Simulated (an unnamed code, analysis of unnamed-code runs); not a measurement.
**Spin states of V_Li (site 2) in Li9S3N (Pm-3m)**

The cell holds 103 atoms: 71 Li, 24 S and 8 N. Cell: a = 10.909 Å, b = 10.909 Å, c = 10.909 Å, α = 90.0°, β = 90.0°, γ = 90.0°. It derives from Li9S3N (space group Pm-3m). Nearest the centre at fractional (0.750, 0.750, 0.750): Li97 at 2.53 Å, Li95 at 2.53 Å, Li96 at 2.53 Å, Li93 at 2.54 Å, Li94 at 2.54 Å, Li98 at 2.54 Å, Li92 at 2.54 Å, Li99 at 2.54 Å.

| Property | Result |
| --- | --- |
| method | plane-wave PAW DFT, PBEsol; single point of a defect supercell from a chosen pattern of moments, total moment held (and 1 further level or step) |
| program | unnamed code and analysis of the unnamed code runs 0.2.0 |
| settings of one run | cutoff 420 eV, 1×1×1 k-mesh, smearing width 0.01 eV, host energy dense -374.923 eV/atom, host miss at planned k 0.00580011 eV/atom, planned k 1x1x1 Gamma-centred, pattern (1, 0, 0, 0), neighbours (96, 94, 95, 92), cell from the host's, relaxed in a run of its own |
| cost | 6 runs, 2.5 min in all on 4 threads of Arm Neoverse V2, shared host (the runs of this entry) |
| notes | The run is spin-polarised, with a total moment of 1.00 μB a cell (absolute 1.10). One k-point samples the zone, so gaps and level spacings can miss the band edges. What this leaves open: sampling at the zone centre alone can move energies of charged and open-shell states by tenths of an eV or more in cells of this size; PBEsol makes the gap too small and tends to spread out bound carriers. |
| lowest total moment (PBEsol) | 1 μB |
| next total moment (PBEsol) | 3 μB, 2.403 eV higher |

Under PBEsol the 6 starts end in 2 distinct energies; a total of 1 μB lies lowest, 2.403 eV under 3 μB. In the lowest state the spheres of these neighbours hold 0.00 of the 1 μB, so most of the spin lies outside them or farther off.

[Hosts, paths, dates, database ids (printed as entryN), source tags and the programs' standing remarks are cut or masked in the printed files.]
